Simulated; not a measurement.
**Charge state +1 of Au_Al in Al2O3 (R-3c)**

Wanted: the geometry of Au_Al at charge +1 in Al2O3 (R-3c), and the states that it brings. We take a cell of 80 host atoms with 1 Al taken out and 1 Au put in.

Main program and level: unnamed code; plane-wave PAW DFT, PBEsol; relaxation and single points of a defect supercell at fixed charge in a uniform background.

### 1. The starting structure

The cell holds 80 atoms: 31 Al, 1 Au and 48 O. Cell: a = 10.278 Å, b = 10.278 Å, c = 10.278 Å, α = 55.3°, β = 55.3°, γ = 55.3°. It derives from Al2O3 (space group R-3c). Nearest the centre at fractional (0.426, 0.426, 0.426): Au2 at 0.00 Å, O49 at 1.86 Å, O20 at 1.86 Å, O26 at 1.86 Å, O47 at 1.97 Å, O25 at 1.97 Å, O18 at 1.97 Å, Al1 at 2.66 Å. The cell carries charge +1.

Screening for the image-charge correction: ε∞ = (3.29, 3.29, 3.26), ε0 = (9.66, 9.66, 11.75), from a response run on this crystal (DFPT, PBEsol) at that run's own cell.

The cell's shortest repeat is 9.5 Å.

Spin is on, and the cell's moment is fixed at 1 μB.

### 2. Relaxation, PBEsol

Random displacements of about 0.05 Å break the site symmetry at the start, so that the relaxation can reach a distorted minimum if there is one. Forces are taken at one point at (¼, ¼, ¼). The cell holds 1 electron fewer than the neutral one, with a uniform background that keeps it neutral on the whole. The electron count is odd, so at least one spin is unpaired; this run locks the moment at 1 μB.

qp1_M1.relax/input.yaml

```yaml
crystal:
  lattice:
    - [4.77330533, 2.75586912, 8.67524507]
    - [-4.77330533, 2.75586912, 8.67524507]
    - [0.0, -5.51173823, 8.67524507]
  atoms:
    - { symbol: Al, position: [0.3239766, 0.3239766, 0.3239766] }
    - { symbol: Au, position: [0.4260234, 0.4260234, 0.4260234] }
    - { symbol: Al, position: [0.0739766, 0.0739766, 0.0739766] }
    - { symbol: Al, position: [0.1760234, 0.1760234, 0.1760234] }
    - { symbol: O, position: [0.22208415, 0.02791585, 0.375] }
    - { symbol: O, position: [0.47208415, 0.125, 0.27791585] }
    - { symbol: O, position: [0.02791585, 0.375, 0.22208415] }
    - { symbol: O, position: [0.375, 0.22208415, 0.02791585] }
    - { symbol: O, position: [0.125, 0.27791585, 0.47208415] }
    - { symbol: O, position: [0.27791585, 0.47208415, 0.125] }
    - { symbol: Al, position: [0.3239766, 0.3239766, 0.8239766] }
    - { symbol: Al, position: [0.4260234, 0.4260234, 0.9260234] }
    - { symbol: Al, position: [0.0739766, 0.0739766, 0.5739766] }
    - { symbol: Al, position: [0.1760234, 0.1760234, 0.6760234] }
    - { symbol: O, position: [0.22208415, 0.02791585, 0.875] }
    - { symbol: O, position: [0.47208415, 0.125, 0.77791585] }
    - { symbol: O, position: [0.02791585, 0.375, 0.72208415] }
    - { symbol: O, position: [0.375, 0.22208415, 0.52791585] }
    - { symbol: O, position: [0.125, 0.27791585, 0.97208415] }
    - { symbol: O, position: [0.27791585, 0.47208415, 0.625] }
    - { symbol: Al, position: [0.3239766, 0.8239766, 0.3239766] }
    - { symbol: Al, position: [0.4260234, 0.9260234, 0.4260234] }
    - { symbol: Al, position: [0.0739766, 0.5739766, 0.0739766] }
    - { symbol: Al, position: [0.1760234, 0.6760234, 0.1760234] }
    - { symbol: O, position: [0.22208415, 0.52791585, 0.375] }
    - { symbol: O, position: [0.47208415, 0.625, 0.27791585] }
    - { symbol: O, position: [0.02791585, 0.875, 0.22208415] }
    - { symbol: O, position: [0.375, 0.72208415, 0.02791585] }
    - { symbol: O, position: [0.125, 0.77791585, 0.47208415] }
    - { symbol: O, position: [0.27791585, 0.97208415, 0.125] }
    - { symbol: Al, position: [0.3239766, 0.8239766, 0.8239766] }
    - { symbol: Al, position: [0.4260234, 0.9260234, 0.9260234] }
    - { symbol: Al, position: [0.0739766, 0.5739766, 0.5739766] }
    - { symbol: Al, position: [0.1760234, 0.6760234, 0.6760234] }
    - { symbol: O, position: [0.22208415, 0.52791585, 0.875] }
    - { symbol: O, position: [0.47208415, 0.625, 0.77791585] }
    - { symbol: O, position: [0.02791585, 0.875, 0.72208415] }
    - { symbol: O, position: [0.375, 0.72208415, 0.52791585] }
    - { symbol: O, position: [0.125, 0.77791585, 0.97208415] }
    - { symbol: O, position: [0.27791585, 0.97208415, 0.625] }
    - { symbol: Al, position: [0.8239766, 0.3239766, 0.3239766] }
    - { symbol: Al, position: [0.9260234, 0.4260234, 0.4260234] }
    - { symbol: Al, position: [0.5739766, 0.0739766, 0.0739766] }
    - { symbol: Al, position: [0.6760234, 0.1760234, 0.1760234] }
    - { symbol: O, position: [0.72208415, 0.02791585, 0.375] }
    - { symbol: O, position: [0.97208415, 0.125, 0.27791585] }
    - { symbol: O, position: [0.52791585, 0.375, 0.22208415] }
    - { symbol: O, position: [0.875, 0.22208415, 0.02791585] }
    - { symbol: O, position: [0.625, 0.27791585, 0.47208415] }
    - { symbol: O, position: [0.77791585, 0.47208415, 0.125] }
    - { symbol: Al, position: [0.8239766, 0.3239766, 0.8239766] }
    - { symbol: Al, position: [0.9260234, 0.4260234, 0.9260234] }
    - { symbol: Al, position: [0.5739766, 0.0739766, 0.5739766] }
    - { symbol: Al, position: [0.6760234, 0.1760234, 0.6760234] }
    - { symbol: O, position: [0.72208415, 0.02791585, 0.875] }
    - { symbol: O, position: [0.97208415, 0.125, 0.77791585] }
    - { symbol: O, position: [0.52791585, 0.375, 0.72208415] }
    - { symbol: O, position: [0.875, 0.22208415, 0.52791585] }
    - { symbol: O, position: [0.625, 0.27791585, 0.97208415] }
    - { symbol: O, position: [0.77791585, 0.47208415, 0.625] }
    - { symbol: Al, position: [0.8239766, 0.8239766, 0.3239766] }
    - { symbol: Al, position: [0.9260234, 0.9260234, 0.4260234] }
    - { symbol: Al, position: [0.5739766, 0.5739766, 0.0739766] }
    - { symbol: Al, position: [0.6760234, 0.6760234, 0.1760234] }
    - { symbol: O, position: [0.72208415, 0.52791585, 0.375] }
    - { symbol: O, position: [0.97208415, 0.625, 0.27791585] }
    - { symbol: O, position: [0.52791585, 0.875, 0.22208415] }
    - { symbol: O, position: [0.875, 0.72208415, 0.02791585] }
    - { symbol: O, position: [0.625, 0.77791585, 0.47208415] }
    - { symbol: O, position: [0.77791585, 0.97208415, 0.125] }
    - { symbol: Al, position: [0.8239766, 0.8239766, 0.8239766] }
    - { symbol: Al, position: [0.9260234, 0.9260234, 0.9260234] }
    - { symbol: Al, position: [0.5739766, 0.5739766, 0.5739766] }
    - { symbol: Al, position: [0.6760234, 0.6760234, 0.6760234] }
    - { symbol: O, position: [0.72208415, 0.52791585, 0.875] }
    - { symbol: O, position: [0.97208415, 0.625, 0.77791585] }
    - { symbol: O, position: [0.52791585, 0.875, 0.72208415] }
    - { symbol: O, position: [0.875, 0.72208415, 0.52791585] }
    - { symbol: O, position: [0.625, 0.77791585, 0.97208415] }
    - { symbol: O, position: [0.77791585, 0.97208415, 0.625] }
  host:
    repeats: [2, 2, 2]
    atoms:
      - { symbol: Al, position: [0.6479532, 0.6479532, 0.6479532] }
      - { symbol: Al, position: [0.8520468, 0.8520468, 0.8520468] }
      # ... 8 more atoms of the perfect host
total_charge: 1
basis:
  ecutwfc: 420
  xc_grid: 2
hamiltonian:
  xc: pbesol
  pseudopotentials: { kind: paw, paw: { folder: soft_1 }, xc_functional: pbe }
kpoints:
  mp_grid: { grid: [1, 1, 1], shift: [0.25, 0.25, 0.25] }
magnetization:
  spin_polarized: true
  initial_magnetization: 1
  spin_locking: { lock_magnetization: hard }
scf:
  occupations: { method: fixed }
  max_iter: 60
output:
  forces: true
  charged_corrections:
    epsilon: [3.29, 3.29, 3.26]
    static_epsilon: [9.66, 9.66, 11.75]
    defect_position: [0.426023, 0.426023, 0.426023]
relax:
  f_tol: 0.02
  max_steps: 80
  random_displacement: { amplitude: 0.05, seed: 2354 }
checkpoint:
  write: "../qp1_M1.relax.run"
  compress: false
  write_wavefunctions: true
  write_every: 100000
```

Launch:

```bash
$ dft run input.yaml --threads 4 --pin off --max-ram 7536MiB --backend cpu --events-out ev --progress --plain --runs-dir out
```

Numbers of over 12 decimals in the logs are rounded to 6 here.

The log of the run:

```text
[... repeated set-up lines and file paths are left out, and long positions are rounded to six places ...]
Engine: dft, aarch64-unknown-linux-gnu
Pseudopotentials: kind: paw
Pseudopotential: Al, paw, valence charge 3, recommended cutoff 420 eV (normal), soft_1/Al.paw
Pseudopotential: Au, paw, valence charge 19, recommended cutoff 420 eV (normal), soft_1/Au.paw
Pseudopotential: O, paw, valence charge 6, recommended cutoff 420 eV (normal), soft_1/O.paw
Functional definition: PBEsol
  exchange = pbesol_x
  correlation = pbesol_c
Crystal: 80 atoms, lattice volume = 684.717 Å³
Basis set: ecut = 420 eV, 13355 PW (Γ), exchange–correlation on 144×144×144 points (8 copies of the dense FFT grid, shifted against one another)
Bands: 280, of which v1, the nominal top of the filled ones, is band 200 counted from 1 (199 counted from 0)
Symmetry: 1 space group operations
k-points: 1
Non-local potential: Al, projectors of the file, l = 0: 2, l = 1: 2, l = 2: 1
Non-local potential: Au, projectors of the file, l = 0: 3, l = 1: 2, l = 2: 2, l = 3: 1
Non-local potential: O, projectors of the file, l = 0: 2, l = 1: 2, l = 2: 1
PAW form: soft (Blöchl's): semilocal exchange-correlation on the pseudo side does not see the compensation charge
PAW frozen core: Al, regenerated for the run's functional, and the local potential with it (the file was generated under x = pbe(κ = 0.804, μ = 0.219515), c = pbe(β = 0.066725))
PAW frozen core: Au, regenerated for the run's functional, and the local potential with it (the file was generated under x = pbe(κ = 0.804, μ = 0.219515), c = pbe(β = 0.066725))
PAW frozen core: O, regenerated for the run's functional, and the local potential with it (the file was generated under x = pbe(κ = 0.804, μ = 0.219515), c = pbe(β = 0.066725))
PAW one-centre angular grid: Al, 110 points (default); XC on 64 Gauss nodes
PAW one-centre angular grid: Au, 590 points (default); XC on 64 Gauss nodes
PAW one-centre angular grid: O, 110 points (default); XC on 64 Gauss nodes
Initial density: superposition of atomic densities (chi_scale 0.1, normalization cell, long waves kept (reshape's long-wave potential 0.04 eV rms))
Starting moments: Σ|m| = 1 μB on 80 of 80 sites
Initial wavefunctions: pseudopotential atomic-orbital guess
Functional: x = pbesol(κ = 0.804, μ = 0.123457), c = pbesol(β = 0.046)
SCF iter   1: F=—  HF=-56342.065544 eV  |F-HF|=—  |Δ(HF+E_count)|=         —  Δρ=6.52e-2 (↑6.28e-2 ↓6.52e-2)  dr2=1.08e2  dr2_m=4.67e-1  M=1.000 μB ∫|m|=1.034 μB  β_m=0.30  ethr=3.10e-3  ⟨swp⟩=5.0  Hψ=1690  notcnv=0  defer=156
preconditioner: auto → Resta (q_TF=auto, 2.493 Å⁻¹)  ε∞=3.4  [insulator: Δε(μ)=0.283 eV  Ē_g=18.197 eV  n_scr=174 (ndim 8)  ℏωp=28.1 eV  f_vac=0.000  ε∞_Penn≈3.4]
spin=Collinear: Resta preconditioning applied to the charge; magnetization (m = ρ↑ − ρ↓) channel mixes plain (no charge-response kernel on spin).
SCF iter   2: F=—  HF=-56318.718883 eV  |F-HF|=—  |Δ(HF+E_count)|=    2.33e1  Δρ=3.13e-2 (↑3.03e-2 ↓3.13e-2)  dr2=2.59e1  dr2_m=1.94e-1  M=1.000 μB ∫|m|=1.030 μB  β_m=0.43  ethr=3.10e-3  ⟨swp⟩=3.0  Hψ=956  notcnv=0  defer=156
SCF iter   3: F=—  HF=-56311.743084 eV  |F-HF|=—  |Δ(HF+E_count)|=    6.98e0  Δρ=1.33e-2 (↑1.33e-2 ↓1.32e-2)  dr2=2.40e0  dr2_m=3.00e-2  M=1.000 μB ∫|m|=1.035 μB  β_m=0.67  ethr=3.10e-3  ⟨swp⟩=2.0  Hψ=866  notcnv=0  defer=157
SCF iter   4: F=—  HF=-56311.394633 eV  |F-HF|=—  |Δ(HF+E_count)|=   3.48e-1  Δρ=1.23e-2 (↑1.23e-2 ↓3.41e-3)  dr2=9.39e-1  dr2_m=1.96e-1  M=1.000 μB ∫|m|=1.067 μB  β_m=0.53  ethr=6.01e-4  ⟨swp⟩=3.0  Hψ=977  notcnv=0  defer=157
SCF iter   5: F=—  HF=-56311.255473 eV  |F-HF|=—  |Δ(HF+E_count)|=   1.39e-1  Δρ=2.95e-3 (↑2.95e-3 ↓1.33e-3)  dr2=7.48e-2  dr2_m=8.60e-3  M=1.000 μB ∫|m|=1.072 μB  β_m=0.48  ethr=2.35e-4  ⟨swp⟩=3.0  Hψ=757  notcnv=0  defer=157
SCF iter   6: F=—  HF=-56311.250303 eV  |F-HF|=—  |Δ(HF+E_count)|=   5.17e-3  Δρ=3.46e-3 (↑3.46e-3 ↓6.72e-4)  dr2=5.03e-2  dr2_m=1.86e-2  M=1.000 μB ∫|m|=1.065 μB  β_m=0.74  ethr=1.88e-5  ⟨swp⟩=3.0  Hψ=842  notcnv=0  defer=157
SCF iter   7: F=—  HF=-56311.259227 eV  |F-HF|=—  |Δ(HF+E_count)|=   8.92e-3  Δρ=7.24e-3 (↑7.24e-3 ↓7.21e-4)  dr2=2.02e-1  dr2_m=8.15e-2  M=1.000 μB ∫|m|=1.066 μB  β_m=0.50  ethr=1.26e-5  ⟨swp⟩=3.0  Hψ=813  notcnv=0  defer=157  recentre
SCF iter   8: F=—  HF=-56311.251121 eV  |F-HF|=—  |Δ(HF+E_count)|=   8.11e-3  Δρ=9.92e-4 (↑9.92e-4 ↓3.03e-4)  dr2=5.62e-3  dr2_m=1.37e-3  M=1.000 μB ∫|m|=1.067 μB  β_m=0.50  ethr=1.26e-5  ⟨swp⟩=2.5  Hψ=811  notcnv=0  defer=157
SCF iter   9: F=—  HF=-56311.251965 eV  |F-HF|=—  |Δ(HF+E_count)|=   8.44e-4  Δρ=7.83e-4 (↑7.83e-4 ↓1.18e-4)  dr2=2.84e-3  dr2_m=9.22e-4  M=1.000 μB ∫|m|=1.066 μB  β_m=0.75  ethr=1.41e-6  ⟨swp⟩=2.0  Hψ=685  notcnv=0  defer=157
SCF iter  10: F=—  HF=-56311.252122 eV  |F-HF|=—  |Δ(HF+E_count)|=   1.56e-4  Δρ=7.17e-4 (↑7.17e-4 ↓4.55e-5)  dr2=2.06e-3  dr2_m=8.10e-4  M=1.000 μB ∫|m|=1.065 μB  β_m=0.65  ethr=7.11e-7  ⟨swp⟩=2.0  Hψ=607  notcnv=0  defer=157
SCF iter  11: F=—  HF=-56311.252110 eV  |F-HF|=—  |Δ(HF+E_count)|=   1.20e-5  Δρ=5.54e-4 (↑5.54e-4 ↓2.62e-5)  dr2=1.28e-3  dr2_m=4.79e-4  M=1.000 μB ∫|m|=1.065 μB  β_m=0.82  ethr=5.16e-7  ⟨swp⟩=1.0  Hψ=407  notcnv=0  defer=157
SCF iter  12: F=—  HF=-56311.252076 eV  |F-HF|=—  |Δ(HF+E_count)|=   3.39e-5  Δρ=7.69e-5 (↑7.69e-5 ↓1.14e-5)  dr2=2.33e-5  dr2_m=9.41e-6  M=1.000 μB ∫|m|=1.065 μB  β_m=0.70  ethr=3.21e-7  ⟨swp⟩=1.0  Hψ=407  notcnv=0  defer=157
SCF iter  13: F=—  HF=-56311.252076 eV  |F-HF|=—  |Δ(HF+E_count)|=   3.17e-7  Δρ=7.50e-5 (↑7.50e-5 ↓3.59e-6)  dr2=2.34e-5  dr2_m=8.71e-6  M=1.000 μB ∫|m|=1.065 μB  β_m=0.74  ethr=2.51e-9  ⟨swp⟩=3.5  Hψ=1315  notcnv=0
SCF iter  14: F=-56311.252075 eV  HF=-56311.252075 eV  |F-HF|=1.09e-7  |Δ(HF+E_count)|=   6.96e-7  Δρ=5.18e-6 (↑5.18e-6 ↓1.42e-6)  dr2=1.52e-7  dr2_m=3.84e-8  M=1.000 μB ∫|m|=1.065 μB  ethr=2.51e-9  ⟨swp⟩=2.0  Hψ=1176  notcnv=0
SCF 1 converged in 14 iterations: F = -56311.252075 eV  dr2 = 1.52e-7
  greatest PAW one-centre occupation: 1.000 electrons in one spin orbital (limit 2), on the Au atom at site 1 (counted from 0), in its partial waves of l = 0
relax step   1: F+E_penalty+E_count = -56311.25207529 eV  Δ(F+E_penalty+E_count) = +0.000e0 eV  max|allowed force component| = 4.282e0 eV/Å  Δτ_max = 0.0000 Å  (14 SCF iters, dr2 threshold 1.00e-5 eV, accepted)
[... the SCF cycles and remarks between the steps are left out from here to the last step ...]
relax step   2: F+E_penalty+E_count = -56313.68645157 eV  Δ(F+E_penalty+E_count) = -2.434e0 eV  max|allowed force component| = 1.264e0 eV/Å  Δτ_max = 0.1313 Å  (7 SCF iters, dr2 threshold 1.00e-4 eV, accepted)
relax step   3: F+E_penalty+E_count = -56313.78004082 eV  Δ(F+E_penalty+E_count) = -9.359e-2 eV  max|allowed force component| = 3.919e0 eV/Å  Δτ_max = 0.1478 Å  (7 SCF iters, dr2 threshold 9.98e-5 eV, accepted)
relax step   4: F+E_penalty+E_count = -56314.54593726 eV  Δ(F+E_penalty+E_count) = -7.659e-1 eV  max|allowed force component| = 6.853e-1 eV/Å  Δτ_max = 0.1428 Å  (6 SCF iters, dr2 threshold 1.00e-4 eV, accepted)
relax step   5: F+E_penalty+E_count = -56314.49734339 eV  Δ(F+E_penalty+E_count) = +4.859e-2 eV  max|allowed force component| = 4.567e-1 eV/Å  Δτ_max = 0.1077 Å  (12 SCF iters, dr2 threshold 2.93e-5 eV, rejected (line search))
relax step   6: F+E_penalty+E_count = -56314.54950740 eV  Δ(F+E_penalty+E_count) = -3.570e-3 eV  max|allowed force component| = 5.496e-1 eV/Å  Δτ_max = 0.0538 Å  (10 SCF iters, accepted)
relax step   7: F+E_penalty+E_count = -56314.60901290 eV  Δ(F+E_penalty+E_count) = -5.951e-2 eV  max|allowed force component| = 1.696e-1 eV/Å  Δτ_max = 0.0584 Å  (7 SCF iters, dr2 threshold 1.89e-5 eV, accepted)
relax step   8: F+E_penalty+E_count = -56314.50254780 eV  Δ(F+E_penalty+E_count) = +1.065e-1 eV  max|allowed force component| = 6.735e-1 eV/Å  Δτ_max = 0.0972 Å  (15 SCF iters, dr2 threshold 2.74e-6 eV, rejected (line search))
relax step   9: F+E_penalty+E_count = -56314.61488264 eV  Δ(F+E_penalty+E_count) = -5.870e-3 eV  max|allowed force component| = 6.923e-2 eV/Å  Δτ_max = 0.0231 Å  (9 SCF iters, accepted)
relax step  10: F+E_penalty+E_count = -56314.61593716 eV  Δ(F+E_penalty+E_count) = -1.055e-3 eV  max|allowed force component| = 4.097e-2 eV/Å  Δτ_max = 0.0110 Å  (7 SCF iters, dr2 threshold 4.57e-7 eV, accepted)
relax step  11: F+E_penalty+E_count = -56314.61627257 eV  Δ(F+E_penalty+E_count) = -3.354e-4 eV  max|allowed force component| = 1.878e-2 eV/Å  Δτ_max = 0.0035 Å  (6 SCF iters, accepted)
SCF iter   1: F=—  HF=-56314.615865 eV  |F-HF|=—  |Δ(HF+E_count)|=         —  Δρ=7.21e-5 (↑7.21e-5 ↓5.38e-5)  dr2=4.24e-5  dr2_m=7.79e-6  M=1.000 μB ∫|m|=1.083 μB  β_m=0.30  ethr=1.03e-7  ⟨swp⟩=4.0  Hψ=1089  notcnv=0  defer=157
SCF iter   2: F=—  HF=-56314.616362 eV  |F-HF|=—  |Δ(HF+E_count)|=   4.97e-4  Δρ=4.34e-5 (↑4.34e-5 ↓3.81e-5)  dr2=1.73e-5  dr2_m=3.14e-6  M=1.000 μB ∫|m|=1.083 μB  β_m=0.54  ethr=1.06e-8  ⟨swp⟩=1.0  Hψ=576  notcnv=0  defer=153
SCF iter   3: F=—  HF=-56314.616359 eV  |F-HF|=—  |Δ(HF+E_count)|=   3.37e-6  Δρ=1.62e-5 (↑1.62e-5 ↓9.56e-6)  dr2=2.65e-6  dr2_m=3.79e-7  M=1.000 μB ∫|m|=1.083 μB  β_m=0.52  ethr=4.34e-9  ⟨swp⟩=2.0  Hψ=798  notcnv=0  defer=153
SCF iter   4: F=—  HF=-56314.616358 eV  |F-HF|=—  |Δ(HF+E_count)|=   3.63e-7  Δρ=3.45e-6 (↑3.21e-6 ↓3.45e-6)  dr2=1.71e-7  dr2_m=6.40e-9  M=1.000 μB ∫|m|=1.083 μB  β_m=0.67  ethr=6.64e-10  ⟨swp⟩=2.0  Hψ=797  notcnv=0  defer=153
SCF iter   5: F=-56314.616358 eV  HF=-56314.616358 eV  |F-HF|=1.78e-8  |Δ(HF+E_count)|=   2.00e-8  Δρ=1.16e-6 (↑1.16e-6 ↓1.08e-6)  dr2=2.74e-8  dr2_m=4.82e-10  M=1.000 μB ∫|m|=1.083 μB  ethr=2.51e-11  ⟨swp⟩=3.0  Hψ=1262  notcnv=0
SCF 12 converged in 5 iterations: F = -56314.616358 eV  dr2 = 2.74e-8
relax step  12: F+E_penalty+E_count = -56314.61635836 eV  Δ(F+E_penalty+E_count) = -8.579e-5 eV  max|allowed force component| = 1.396e-2 eV/Å  Δτ_max = 0.0011 Å  (5 SCF iters, accepted)
NSCF: frozen V_eff on 1 k-points
the band table was solved once a step of the walk had ended and its energy, with any forces and stress, was formed, with the checks that follow a solve (2821 applications of the Hamiltonian). They found nothing against the state; [...]
SCF converged after 5 iterations
Magnetization: 1.0000 μB (200.0000 up, 199.0000 down)
Absolute magnetization: 1.0834 μB (∫|ρ↑−ρ↓|, with the PAW one-centre terms)
Spin contamination: 0.0012 ħ² per cell (⟨S²⟩ above its minimum at these occupations)
Per-site moments (μB) at R_I (Å): [(-0.000559426, 0.752141), (0.338358, 0.818878), (6.088226243841199e-6, 0.766065), [... 77 left out ...]
Free energy (F): -56314.616358 eV
Harris-Foulkes:  -56314.616358 eV  (|F-HF|=1.78e-8)
Internal energy: -56314.616358 eV  (E = F + TS)
E sigma→0 (E₀):  -56314.616358 eV
Fermi energy:    9.523963 (↑ 9.523963, ↓ 7.857963) eV
--- Per-component energies (eV) ---
  E_band       = 112.909260
  E_kinetic    = 9630.004182
  E_local      = -19009.612454  (includes V_loc(G=0)·N_el)
  E_nonlocal   = 2919.487482
  E_hartree    = 7409.576973
  E_xc         = -4846.035420
  E_vxc        = -5632.173443  (∫ρ·V_xc dr)
  E_paw        = -31308.620732  (= ΣΔE_a)
  E_vpaw       = -2613.990750  (= ΣTr[D̂ρ^β])
  E_aug_tail   = 0.039847  (compensation charges beyond the density's cutoff)
  E_ewald      = -21112.052894
  E_core_change = 2.596658  (= ΣΔE_core)
  E_smearing   = -0.000000  (= −TS)
  E_closure    = -0.000000  (closes the sum)
  E_deformation_potential = 18.821136  (in the stress; not in F)
  Σ components = -56314.616358   (vs F -56314.616358, Δ=0.00e0)
--- Forces (eV/Å), atoms counted from 1 ---
  atom   1  Al     0.00115220    -0.00237166    -0.00117696
  atom   2  Au     0.00686737    -0.01395509     0.00010345
  [... 15 atoms left out ...]
  atom  18  O     -0.00297059     0.00474310     0.00403147
  [... 1 atom left out ...]
  atom  20  O      0.00198467     0.00299169    -0.00276759
  [... 4 atoms left out ...]
  atom  25  O     -0.00116217     0.00038641     0.00000192
  atom  26  O     -0.00162003     0.00254889     0.00134036
  [... 20 atoms left out ...]
  atom  47  O     -0.00005130    -0.00101496    -0.00086650
  [... 1 atom left out ...]
  atom  49  O     -0.00447067    -0.00023970    -0.00173107
  [... 3 atoms left out ...]
  atom  53  Al    -0.00178779     0.00168358     0.00064821
  [... 9 atoms left out ...]
  atom  63  Al    -0.00072394     0.00162368    -0.00170189
  [... 17 atoms left out ...]
  max |Σ_I F_I| component: 6.15e-5 eV/Å
--- Charged-cell corrections in eV (Makov–Payne, q = +1.000 e, ε = [9.660, 9.660, 11.750]) ---
  F (periodic)     = -56314.616358  (uncorrected; the corrections below are reported, never added to it)
  E_corr1          = +0.228800  (monopole, q²α_M/2ε̄L, of the cell on which ε is isotropic)
  F Makov-Payne    = -56314.387559  (F + E_corr1; no measured alignment; for a localised charge, not one spread in a band: unchecked)
  no potential alignment in this run, which stands beside a crystal: run the host's input off dft write-host-input, and read the two finished runs by dft place-levels (neither reads a slab, a wire or a sheet, whose cell leaves a vacuum)
--- Band table (eV) ---
  k-point 0 ↑: bands = ["-98.0986", "-49.5692", "-49.5376", "-49.1245", [... 272 left out ...] "20.8549", "20.9711", "21.0088", "21.0461"]
  k-point 0 ↓: bands = ["-97.8481", "-49.3593", "-49.3348", "-48.6615", [... 272 left out ...] "20.8641", "20.9808", "21.0158", "21.0523"]
--- Relaxed structure (12 steps of the walk, 10 accepted, 0 SCFs on fresh bases) ---
  F+E_penalty+E_count = -56314.61635836 eV   max|allowed force component| = 1.396e-2 eV/Å
  atoms:
    - { symbol: Al, position: [0.323739, 0.319914, 0.316829] }
    - { symbol: Au, position: [0.426062, 0.424361, 0.425512] }
    [... 15 atoms left out ...]
    - { symbol: O, position: [0.380059, 0.211359, 0.528400] }
    [... 1 atom left out ...]
    - { symbol: O, position: [0.254050, 0.475005, 0.651092] }
    [... 4 atoms left out ...]
    - { symbol: O, position: [0.212930, 0.529624, 0.378656] }
    - { symbol: O, position: [0.472451, 0.637972, 0.267082] }
    [... 20 atoms left out ...]
    - { symbol: O, position: [0.530122, 0.376689, 0.197607] }
    [... 1 atom left out ...]
    - { symbol: O, position: [0.639662, 0.266537, 0.472040] }
    [... 3 atoms left out ...]
    - { symbol: Al, position: [0.581024, 0.063682, 0.578376] }
    [... 9 atoms left out ...]
    - { symbol: Al, position: [0.577206, 0.576886, 0.065230] }
    [... 17 atoms left out ...]
```

It took 4.1 min on 4 threads of Arm Neoverse V1, shared host; peak memory 2.4 GiB.

(Continued in part 2 of 2.)

[Logs are printed without paths, hosts, clocks, repeated set-up lines and the standing remarks that a program may print on its own settings, such as how far it seeks lower states.]

[Hosts, paths, dates, database ids (printed as entryN), source tags and the programs' standing remarks are cut or masked in the printed files.]

[A defect's name tells the site on which it was built; relaxed atoms can leave that site.]

[For some hosts the program warned that the k-mesh of the response run may be too coarse for force constants and the static dielectric constant; such warnings are not shown here.]
